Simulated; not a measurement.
# Angle-resolved view of monolayer VBrO, part 2 of 3

Aim: the bands that angle-resolved photoemission would see on monolayer VBrO, and the vacuum level.

DFT, PBEsol+U, plane-wave PAW, default files, scalar-relativistic (the session's first sound run).

So far, gap on the k-mesh (eV): step 3 (relaxing the atoms) 1.43.

## 4. Bands by layer (continued)

Simulated valence spectra by photon energy, shown to 13 eV, since a deeper line would dwarf them at some energies; the 100 % can be that line's tail at the edge; this run's widths, added to any smearing of the DOS itself: Gaussian 0.2 eV, Lorentzian 0.05 eV plus 0.03 an eV of depth. Intensity against binding energy, zero at the valence-band maximum; values in % of the maximum within 13 eV:

```
binding energy (eV)  21.2 eV  60 eV  1486.7 eV  5950 eV
               -1.0    0.617  0.882      0.514    0.502
               -0.5     1.13   1.73      0.884    0.826
                0.0     18.8   35.7       11.8     9.53
                0.5     37.1   73.0       23.7     19.0
                1.0     43.9   61.4       39.5     36.4
                1.5     52.7   47.4       54.9     54.2
                2.0     82.1   64.4       83.9     83.8
                2.5     86.1   77.0       81.7     81.6
                3.0     49.1   55.5       38.4     37.0
                3.5     44.2   59.8       28.7     26.5
                4.0     59.4   85.8       34.5     30.9
                4.5     55.9   95.1       22.9     17.9
                5.0     37.1   68.5       10.9     7.14
                5.5     32.9   62.0       8.38     5.04
                6.0     19.8   38.2       5.49     3.60
                6.5     8.19   16.1       2.39     1.63
                7.0     2.40   4.59      0.930    0.819
                7.5    0.910   1.65      0.556    0.630
                8.0    0.573   1.03      0.481    0.616
                8.5    0.411  0.749      0.463    0.650
                9.0    0.314  0.590      0.478    0.720
                9.5    0.250  0.494      0.520    0.832
               10.0    0.205  0.435      0.594    1.000
               10.5    0.171  0.404      0.712     1.25
               11.0    0.146  0.397      0.899     1.64
               11.5        -  0.418       1.21     2.29
               12.0        -  0.484       1.78     3.47
               12.5        -  0.647       2.98     5.98
```

Maxima picked by a test of local sharpness, so broad peaks and shoulders can be missing; peaks within 0.45 eV of a curve's cut are left out. Valence peaks, by row:

```csv
photon energy (eV),binding energy (eV),height (% of the maximum within 13 eV),main shell,its share (%)
21.2,5.545,33.54,O 2p,77.05
21.2,4.195,63.62,O 2p,55.2
21.2,2.245,100,Br 4p,67.16
21.2,0.8445,54.23,Br 4p,45.54
21.2,0.2945,41.13,V 3d,47.49
60,17.69,25.23,O 2s,76.73
60,14.04,11.07,Br 4s,67.94
60,5.545,63.39,O 2p,67.62
60,4.345,100,O 2p,60.8
60,2.295,85.66,V 3d,47.1
60,1.695,63.98,V 3d,64.27
60,0.7945,96.12,V 3d,86.18
60,0.2945,82.15,V 3d,80.21
1487,17.74,41.59,O 2s,96.06
1487,14.09,78.42,Br 4s,97.28
1487,4.045,35.06,Br 4p,76.05
1487,2.245,100,Br 4p,91.66
1487,0.8945,42.88,Br 4p,81.67
1487,0.2945,25.18,Br 4p,70.23
5950,17.74,29.49,O 2s,92.95
5950,14.09,166,Br 4s,98.69
5950,4.045,31.2,Br 4p,88.85
5950,2.245,100,Br 4p,95.28
5950,0.8945,37.84,Br 4p,96.2
5950,0.2945,19.86,Br 4p,92.57
```

From the valence-band maximum. Planar mean, electrostatic potential against z:

| z (Å) | planar mean, electrostatic potential (eV) |
| --- | --- |
| 0.0 | 6.27 |
| 0.5 | 6.27 |
| 1.0 | 6.27 |
| 1.5 | 6.27 |
| 2.0 | 6.27 |
| 2.5 | 6.27 |
| 3.0 | 6.27 |
| 3.5 | 6.27 |
| 4.0 | 6.27 |
| 4.5 | 6.27 |
| 5.0 | 6.26 |
| 5.5 | 6.20 |
| 6.0 | 5.94 |
| 6.5 | 4.57 |
| 7.0 | -2.22 |
| 7.5 | -7.32 |
| 8.0 | -3.34 |
| 8.5 | 0.221 |
| 9.0 | -3.88 |
| 9.5 | -7.03 |
| 10.0 | -8.33 |
| 10.5 | -8.28 |
| 11.0 | -7.26 |
| 11.5 | -4.00 |
| 12.0 | 0.0788 |
| 12.5 | -2.95 |
| 13.0 | -7.36 |
| 13.5 | -2.67 |
| 14.0 | 4.43 |
| 14.5 | 5.90 |
| 15.0 | 6.20 |
| 15.5 | 6.25 |
| 16.0 | 6.27 |
| 16.5 | 6.27 |
| 17.0 | 6.27 |
| 17.5 | 6.27 |
| 18.0 | 6.27 |
| 18.5 | 6.27 |
| 19.0 | 6.27 |
| 19.5 | 6.27 |
| 20.0 | 6.27 |

The intensity has structure finer than the step of the table below, so its rows give means over 1 eV, whole bins alone (the curve runs from -20.6 to 1.43 eV). Peaks (eV: height): Br K-beta valence -2.2: 100.0; Br K-beta valence, E along x -3.0: 83.0; Br K-beta valence, E along y -1.8: 116; Br K-beta valence, E along z -2.4: 112; Br L3-N1 -14.1: 99.9.

Shapes are the site's partial DOS without matrix elements, which overweights lines from ligand s bands. Intensity against emission energy less the core level's binding energy, zero at the valence-band maximum; means over each step; 7 of 10 lines; values in % of the unpolarised maximum:

```
emission energy less the core level's binding energy (eV)  Br K-beta valence  Br K-beta valence, E along x  Br K-beta valence, E along y  Br K-beta valence, E along z  Br L3-N1  V L-alpha     O K
                                                      -20              0.786                         0.787                         0.760                         0.810      1.83      0.424  0.0827
                                                      -19              0.899                         0.895                         0.860                         0.941      2.65       1.49   0.165
                                                      -18               1.03                          1.03                         0.980                          1.08      4.17       5.59   0.347
                                                      -17               1.18                          1.21                          1.11                          1.22      7.46       3.36   0.201
                                                      -16               1.38                          1.45                          1.28                          1.41      16.8      0.833   0.142
                                                      -15               1.67                          1.81                          1.50                          1.69      51.4       1.17   0.191
                                                      -14               1.99                          2.18                          1.76                          2.02      91.2       3.10   0.302
                                                      -13               2.27                          2.44                          2.05                          2.32      42.2      0.987   0.246
                                                      -12               2.66                          2.82                          2.43                          2.74      14.2      0.441   0.290
                                                      -11               3.28                          3.46                          2.98                          3.39      6.65      0.425   0.387
                                                      -10               4.20                          4.47                          3.76                          4.37      3.83      0.520   0.556
                                                       -9               5.63                          6.06                          4.93                          5.91      2.51      0.748   0.888
                                                       -8               8.00                          8.74                          6.76                          8.50      1.82       1.37    1.78
                                                       -7               12.3                          13.7                          9.85                          13.3      1.51       5.73    8.90
                                                       -6               20.5                          23.8                          15.3                          22.3      1.57       22.4    45.6
                                                       -5               35.9                          44.5                          25.3                          37.9      1.78       39.9    81.7
                                                       -4               59.6                          71.6                          44.6                          62.6      2.01       48.7    85.5
                                                       -3               86.5                          82.4                          79.8                          97.5      2.31       41.5    60.4
                                                       -2               97.4                          78.0                           112                           103      2.06       55.1    45.3
                                                       -1               75.5                          64.9                          99.7                          61.9      1.03       78.6    16.3
                                                        0               45.0                          41.5                          61.8                          31.6     0.588       51.3    12.6
```

Shapes are the site's partial DOS without matrix elements, which overweights lines from ligand s bands. Emission peaks, by row:

| line | energy (eV) | height (%) |
| --- | --- | --- |
| Br K-beta valence | -2.195 | 100 |
| Br K-beta valence, E along x | -2.995 | 83.06 |
| Br K-beta valence, E along y | -1.745 | 115.8 |
| Br K-beta valence, E along z | -2.395 | 111.7 |
| Br L3-N1 | -14.09 | 100 |
| V L-alpha | -17.69 | 7.115 |
| V L-alpha | -4.295 | 54.05 |
| V L-alpha | -1.745 | 56.26 |
| V L-alpha | -0.6945 | 100 |
| O K | -4.345 | 100 |
| O K | -2.545 | 63.62 |
| O K | -0.3945 | 20.95 |
| O K, E along x | -4.645 | 94.82 |
| O K, E along x | -2.395 | 66.34 |
| O K, E along x | -0.3945 | 30.79 |
| O K, E along y | -5.495 | 110.1 |
| O K, E along y | -4.245 | 74.29 |
| O K, E along y | -2.695 | 59.8 |
| O K, E along z | -4.295 | 138.1 |
| O K, E along z | -2.345 | 69.43 |
| O K, E along z | -0.3445 | 26.7 |

The spectra weight each projected shell by its atomic cross section (Dirac–Hartree–Slater) and angular factor, for unpolarised light with the analyser at 45° from the beam. Broadening, on top of any smearing of the DOS itself: a Gaussian of 0.2 eV and a Lorentzian of 0.05 eV plus 0.03 times the binding energy (full widths), Fermi edge at 300 K. Each atom is damped by exp[−depth/(λ cos θ)], θ = 0° from the normal, λ from the universal curve. Curves are cut 10 eV under the photon energy, above any shell that the free atom's threshold puts out of reach, or at the lower edge of the window: 11.2 eV at 21.2 eV, 20.6 eV at 60 eV, 20.6 eV at 1486.7 eV and 20.6 eV at 5950 eV. A star in tables and legends marks shells that hold the states left over by the projection (0.6 % of the filled ones), a stand-in for orbitals that the files don't project on. Dipole terms alone, which is rough above 3 keV; no background, satellites or final-state effects.

How the area divides among the shells (%):

```csv
shell,21.2 eV,60 eV,1486.7 eV,5950 eV
Br 4s,0.0,1.8,23.6,43.4
Br 4p,42.5,4.1,49.7,44.3
V 4s,0.0,0.2,1.1,1.6
V 3d,19.7,46.1,5.5,0.6
O 2s,0.0,6.1,16.1,9.5
O 2p,37.8,41.7,3.9,0.6
```

Regions along c: top from 11.7 to 17.0 Å, middle from 8.9 to 11.6 Å.

States with weight above 0.08 nearest the zero at X of the zone, within the window kept, -6.8 to 3.2 eV (levels that the program groups as degenerate share a row):

| E (eV) | weight, total | weight, top | weight, middle | spin |
| --- | --- | --- | --- | --- |
| -2.88 | 2.00 | 0.09 | 1.81 | up |
| -2.69 | 2.00 | 0.79 | 0.39 | up |
| -2.66 | 2.00 | 0.16 | 1.68 | down |
| -2.48 | 2.00 | 0.81 | 0.35 | down |
| -1.68 | 2.00 | 0.32 | 1.34 | up |
| -0.70 | 2.00 | 0.20 | 1.55 | up |
| -0.68 | 2.00 | 0.96 | 0.08 | down |
| 0.00 | 2.00 | 0.71 | 0.57 | up |
| 2.25 | 2.00 | 0.21 | 1.50 | up |
| 2.89 | 2.00 | 0.14 | 1.67 | up |

States with weight above 0.08 nearest the zero at Y of the zone, within the window kept, -6.8 to 3.2 eV (levels that the program groups as degenerate share a row):

```
E (eV)  weight, total  weight, top  weight, middle  spin
 -3.04           2.00         0.90            0.19    up
 -2.91           2.00         0.90            0.18  down
 -2.19           2.00         0.74            0.50    up
 -1.87           2.00         0.69            0.60  down
 -1.36           2.00         0.67            0.63    up
 -1.12           2.00         0.24            1.48    up
 -0.94           2.00         0.90            0.19  down
 -0.20           2.00         0.25            1.48    up
  1.91           2.00         0.21            1.51    up
  2.98           2.00         0.23            1.47  down
```

States with weight above 0.08 nearest the zero at S of the zone, within the window kept, -6.8 to 3.2 eV (levels that the program groups as degenerate share a row):

```
E (eV)  weight, total  weight, top  weight, middle  spin
 -3.29           2.00         0.18            1.63  down
 -2.50           2.00         0.77            0.43    up
 -2.27           2.00         0.80            0.38  down
 -2.10           2.00         0.81            0.38    up
 -2.03           2.00         0.89            0.21  down
 -0.92           2.00         0.20            1.54    up
 -0.08           2.00         0.16            1.66    up
  1.43           2.00         0.21            1.50    up
  2.64           2.00         0.26            1.41  down
  3.21           2.00         0.25            1.44    up
```

The largest force component on a free atom is 0.051 eV/Å, a little over the usual target of 0.03 eV/Å.

## 5. With spin–orbit coupling

This step: DFT, PBEsol+U, plane-wave PAW, default files, with spin-orbit coupling.

Spin–orbit coupling splits and shifts levels of heavy atoms, so the bands are solved again with spinors.

Input file input.yaml:

```yaml
crystal:
  lattice:
    - [3.38, 0.0, 0.0]
    - [0.0, 3.775, 0.0]
    - [0.0, 0.0, 20.5268]
  atoms:
    - { symbol: Br, position: [0.0, 0.5, 0.6346610766] }
    - { symbol: V, position: [0.5, 0.5, 0.54406118], spin: 2.0, spin_axis: [0, 0, 1] }
    - { symbol: O, position: [0.5, 0.0, 0.516038031] }
    - { symbol: O, position: [0.0, 0.5, 0.483961969] }
    - { symbol: V, position: [0.0, 0.0, 0.45593882], spin: 2.0, spin_axis: [0, 0, 1] }
    - { symbol: Br, position: [0.5, 0.0, 0.3653389234] }
magnetization:
  noncollinear: true
  spin_orbit: true
kpoints:
  mp_grid: { grid: [8, 8, 1] }
  band_path:
    path:
      - [0.5, 0.0, 0.0]
      - [0.0, 0.0, 0.0]
      - [0.0, 0.5, 0.0]
      - [0.5, 0.5, 0.0]
      - [0.5, 0.0, 0.0]
    npoints: 15
scf:
  occupations: { method: fermi_dirac, width: 0.02 }
  n_extra_bands: 16
hamiltonian:
  xc: pbesol
  pseudopotentials: { kind: paw_fr }
  hubbard: [{ species: V, l: d, u_eff: 3.25 }]
output:
  forces: true
  write_potential: true
  volumetric_format: []
  fatbands: true
```

On the command line:

```
dft run input.yaml --threads 4 --pin off --max-ram 12288MiB --backend cpu --events-out ev --progress --plain --runs-dir out
```

The job ended after 6 min (4 threads of AMD EPYC 7R13 (Zen 3), shared host; peak memory 2.9 GiB).

This step gave:

| Quantity | Value |
| --- | --- |
| free energy | -12366.6201 eV |
| Fermi energy | -0.3492 eV |
| magnetization | 3.997 μB |
| absolute magnetization | 4.241 μB |
| symmetry operations | 4 |
| gap on the k-mesh | 1.424 eV |
| gap on the path | 1.420 eV |
| least direct gap on the path | 1.510 eV |
| valence top on path | 0.0023 eV |
| ionisation potential, upper face | 6.255 eV |
| upper vacuum level less the lowest empty level (Kohn–Sham affinity) | 4.831 eV |
| ionisation potential, lower face | 6.255 eV |

The electronic bands at the labelled points (eV, zero at the valence-band maximum; v1 is the highest filled band, c1 the lowest empty one):

```
          point     v4     v3     v2     v1    c1    c2    c3    c4
              X  -0.68  -0.68   0.00   0.00  2.25  2.25  2.89  2.89
0.47 of the way  -0.87  -0.59  -0.44  -0.10  2.37  2.58  2.60  2.78
              Γ  -1.03  -0.88  -0.81  -0.44  2.49  2.81  2.87  3.32
0.53 of the way  -0.90  -0.66  -0.46  -0.44  1.79  2.03  3.01  3.09
              Y  -0.92  -0.92  -0.20  -0.20  1.90  1.90  2.97  2.97
0.47 of the way  -0.67  -0.67  -0.25  -0.25  1.74  1.74  2.90  2.90
              S  -0.92  -0.92  -0.08  -0.08  1.43  1.43  2.63  2.63
0.53 of the way  -0.80  -0.80  -0.31  -0.31  1.55  1.55  2.80  2.80
              X  -0.68  -0.68   0.00   0.00  2.25  2.25  2.89  2.89
```

The two runs compared:

```
                                                                quantity  this run  base run  difference
                                   ionisation potential, upper face (eV)     6.255     6.268     -0.0130
upper vacuum level less the lowest empty level (Kohn–Sham affinity) (eV)     4.831    4.8379    -0.00690
                                                  gap on the k-mesh (eV)    1.4240    1.4302    -0.00622
```

The path shows an indirect gap of 1.42 eV (valence top between X and Γ, conduction bottom between S and X). The least direct gap is 1.51 eV.

[end of part 2 of 3]

[Logs are printed without paths, hosts, clocks, repeated set-up lines and the standing remarks that a program may print on its own settings, such as how far it seeks lower states.]

[Hosts, paths, dates, database ids (printed as entryN), source tags and the programs' standing remarks are cut or masked in the printed files.]

[Maps of the electrostatic potential energy from the program leave out the sawtooth potential of an applied field or a dipole correction, so their vacuum need not be flat; work functions include it.]
